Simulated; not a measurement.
**Second-order optical response of SnS2 (model structure)**

Aim: the second-order susceptibility of SnS2 (model structure), which has no centre of inversion. The cell was made here by substitution or stacking, whether or not such a phase is known.

Program: an electronic-structure code. Level of theory: DFT, PBE, plane-wave PAW, default files, scalar-relativistic, independent-particle optical response without local fields. Results are calculated unless marked as measured.

Most raw output is cut from this account.

## (1) The starting structure

The cell holds 3 atoms: 1 Sn and 2 S. Its edges and angles: a = 3.668 Å, b = 3.668 Å, c = 29.711 Å, α = 90.0°, β = 90.0°, γ = 90.0°. All Ge replaced by Sn in a single layer of GeS2. Vacuum lies along c. The height across the vacuum is the one that the program set for its solve, not the one typed.

## (2) Relaxation

The structure was built or cut out here, so it is relaxed before any spectrum is computed.

This step: DFT, PBE, plane-wave PAW, default files, scalar-relativistic, relaxation.

input.yaml reads:

```yaml
crystal:
  lattice:
    - [3.66805766, 0.0, 0.0]
    - [0.0, 3.66805766, 0.0]
    - [0.0, 0.0, 18.80997154]
  atoms:
    - { symbol: Sn, position: [0.0, 0.5, 0.5] }
    - { symbol: S, position: [0.0, 0.0, 0.57856416] }
    - { symbol: S, position: [0.5, 0.5, 0.42143584] }
  periodic: [true, true, false]
kpoints:
  mp_grid: { grid: [6, 6, 1] }
scf:
  occupations: { method: fermi_dirac, width: 0.05 }
hamiltonian:
  xc: pbe
  pseudopotentials: { kind: paw }
output:
  forces: true
  stress: true
relax:
  f_tol: 0.02
  max_steps: 50
  cell: {}
```

Launch:

```console
$ dft run input.yaml --threads 4 --pin off --max-ram 8192MiB --backend cpu --events-out ev --progress --plain --runs-dir out
```

The job ended after 6.7 s (4 threads of Arm Neoverse V2, shared host; peak memory 0.58 GiB; 25 s of CPU time).

With the open boundary the program solves in a cell lengthened to 29.7 Å along the normal; volumes below are of that cell.

Relaxation path:

```tsv
step	energy less that of the first step (eV)	largest force component (eV/Å)	volume (Å³)
1	0.0000	1.2809	399.75
2	-0.1517	0.2414	411.08
3	-0.1694	0.0299	421.25
4	-0.1707	0.0049	425.47
5*	-0.1719	0.0038	425.47
```

Relaxation steps marked * repeat the geometry before them on a plane-wave basis chosen anew for their cell, so energy and pressure can jump there.

Forces are held to the 8 operations that the run works with; a distortion that breaks them can't arise in this run.

```tsv
cell as run	before	after	change
a (Å)	3.668	3.784	+3.2 %
b (Å)	3.668	3.784	+3.2 %
```

The atoms that moved most (Å, along periodic axes as changes of fractional coordinates times the final cell, across vacuum about the mean position):

```tsv
atom	dx	dy	dz	length
S2	0.000	0.000	0.061	0.061
S3	0.000	0.000	-0.061	0.061
```

Final coordinates:

```xyz
3
Lattice="3.7842 0.0000 0.0000 0.0000 3.7842 0.0000 0.0000 0.0000 29.7112" Properties=species:S:1:pos:R:3
Sn    0.0000    1.8921    9.4050
S     0.0000    0.0000   10.9436
S     1.8921    1.8921    7.8664
```

The relaxation ends with a largest force component of 0.0038 eV/Å.

## (3) Ground state and bands

First the ground state: is it a metal or has it a gap?

This step: DFT, PBE, plane-wave PAW, default files, scalar-relativistic, ground state.

input.yaml reads:

```yaml
crystal:
  lattice:
    - [3.7841893865, 0.0, 0.0]
    - [0.0, 3.7841893865, 0.0]
    - [0.0, 0.0, 18.08]
  atoms:
    - { symbol: Sn, position: [0.0, 0.5, 0.5] }
    - { symbol: S, position: [0.0, 0.0, 0.5850997521] }
    - { symbol: S, position: [0.5, 0.5, 0.4149002479] }
kpoints:
  mp_grid: { grid: [6, 6, 1] }
  band_path:
    path: [[0.5, 0.5, 0.0], [0.0, 0.0, 0.0], [0.0, 0.5, 0.0], [0.5, 0.5, 0.0]]
    npoints: 20
scf:
  occupations: { method: fermi_dirac, width: 0.05 }
  n_extra_bands: 7
hamiltonian:
  xc: pbe
  pseudopotentials: { kind: paw }
output:
  forces: true
  stress: true
  populations: true
  write_bands: true
  write_density: true
  write_potential: true
  elf: true
  volumetric_format: npy
```

Wall time 3.8 s (4 threads); peak memory 0.54 GiB; 14 s of CPU time.

Numbers from this step:

* free energy: -7829.2253 eV
* Fermi energy: -1.955 eV
* gap by band count: 1.428 eV
* electrons: 26
* symmetry operations: 8
* gap on the path: 1.428 eV
* least direct gap on the path: 1.700 eV

There is a gap, 1.43 eV on the path.

## (4) Spectrum

With the density converged, the vertical transitions are summed over the zone.

This step: DFT, PBE, plane-wave PAW, default files, scalar-relativistic, independent-particle optical response without local fields.

input.yaml, the sections that differ from step 3:

```yaml
kpoints:
  mp_grid: { grid: [6, 6, 1] }
scf:
  occupations: { method: fixed }
output:
  optics:
    e_range: [0, 15]
    de: 0.05
    sigma: 0.1
    nscf_kmesh: { grid: [16, 16, 1] }
    bands: { spectra_wanted_up_to: 15 }
# crystal, hamiltonian: as in step 3
```

The job ended after 37 s (4 threads; peak memory 1.1 GiB).

Numbers from this step:

* static polarisability along x: 2.514 Å
* onset (0.5 % absorbance, or the direct gap if higher): 1.705 eV
* strongest absorbance peak: 4.907 eV
* peak absorbance: 17.82 %
* least direct gap on the mesh: 1.700 eV
* bands summed: 61
* spectra valid up to: 19.95 eV
* program's estimate of the k-sum error in Im epsilon: 0.09 %
* electrons in the f-sum: 15.98

The absorbance of the free sheet, E ∥ x or y has structure finer than the step of the table below, so its rows give means over 0.5 eV, whole bins alone (the curve runs from 0 to 15 eV). Peaks (eV: height): 4.05: 16.1, 4.90: 17.8, 5.60: 12.5, 6.60: 14.0, 7.95: 14.5, 9.20: 11.8, 10.90: 10.5.

Absorbance of the free sheet, E ∥ x or y against photon energy; means over each step:

photon energy (eV), absorbance of the free sheet, E ∥ x or y (%) and a bar:
```
      1.0        0.0 
      1.5        0.1 
      2.0        1.2 ###
      2.5        0.4 #
      3.0        0.7 ##
      3.5        1.3 ###
      4.0       12.3 ############################
      4.5        7.4 ################
      5.0       13.4 ##############################
      5.5       11.3 #########################
      6.0        5.9 #############
      6.5       11.2 #########################
      7.0       10.1 ######################
      7.5       11.2 #########################
      8.0       12.9 #############################
      8.5        8.9 ####################
      9.0        9.4 #####################
      9.5        7.9 ##################
     10.0        6.0 #############
     10.5        6.7 ###############
     11.0        9.3 #####################
     11.5        6.1 ##############
     12.0        3.9 #########
     12.5        3.0 #######
     13.0        2.9 #######
     13.5        3.0 #######
     14.0        3.0 #######
     14.5        2.7 ######
```

## (5) Second-order susceptibility

Perturbation theory gives the static χ(2) as a third derivative of the energy, with local fields and without empty bands; it vanishes with a centre of inversion.

This step: DFT, PBE, plane-wave PAW, default files, scalar-relativistic, static second-order response by perturbation theory.

input.yaml, the sections that differ from step 4:

```yaml
crystal:
  lattice:
    - [3.7841893865, 0.0, 0.0]
    - [0.0, 3.7841893865, 0.0]
    - [0.0, 0.0, 18.08]
  atoms:
    - { symbol: Sn, position: [0.0, 0.5, 0.5] }
    - { symbol: S, position: [0.0, 0.0, 0.5850997521] }
    - { symbol: S, position: [0.5, 0.5, 0.4149002479] }
  periodic: [true, true, false]
dielectric:
  raman: true
# kpoints, scf, hamiltonian: as in step 4
# output: removed
```

Elapsed: 3.8 min, on 4 threads; peak memory 2.2 GiB; 15 min of CPU time.

This step gave:

| Property | Result |
| --- | --- |
| largest chi(2) component at low energy | 1.444 nm pm/V |

Static second-order susceptibility; symmetry ties some of these components together, cell value times cell height. Chi2, by row:

```tsv
component	χ(2) (nm·pm/V)
xxz	-1.44
yyz	1.44
```

## (6) Outcome

| Property | Result |
| --- | --- |
| gap on the path | 1.43 eV |
| least direct gap on the path | 1.70 eV |
| static polarisability along x | 2.51 Å |
| onset (0.5 % absorbance, or the direct gap if higher) | 1.70 eV |
| strongest absorbance peak | 4.91 eV |
| peak absorbance | 17.8 % |
| largest chi(2) component at low energy (second-order susceptibility) | 1.44 nm pm/V |

The largest component at low energy is 1.44 nm pm/V. In the base spectrum excitons and phonon-assisted transitions are missing, and so are local fields; PBE gaps are as a rule too small, which pulls the onset down and the polarisability up. In the base run ε includes the program's bounded estimate of what the bands above those summed add. Spin-orbit coupling is left out although heavy atoms are present. In the base run the cell is 18.1 Å high, and the in-plane polarisability is (ε − 1) times that height over 4π; a run in another cell uses its own height.

[Logs are printed without paths, hosts, clocks, repeated set-up lines and the standing remarks that a program may print on its own settings, such as how far it seeks lower states.]

[Hosts, paths, dates, database ids (printed as entryN), source tags and the programs' standing remarks are cut or masked in the printed files.]
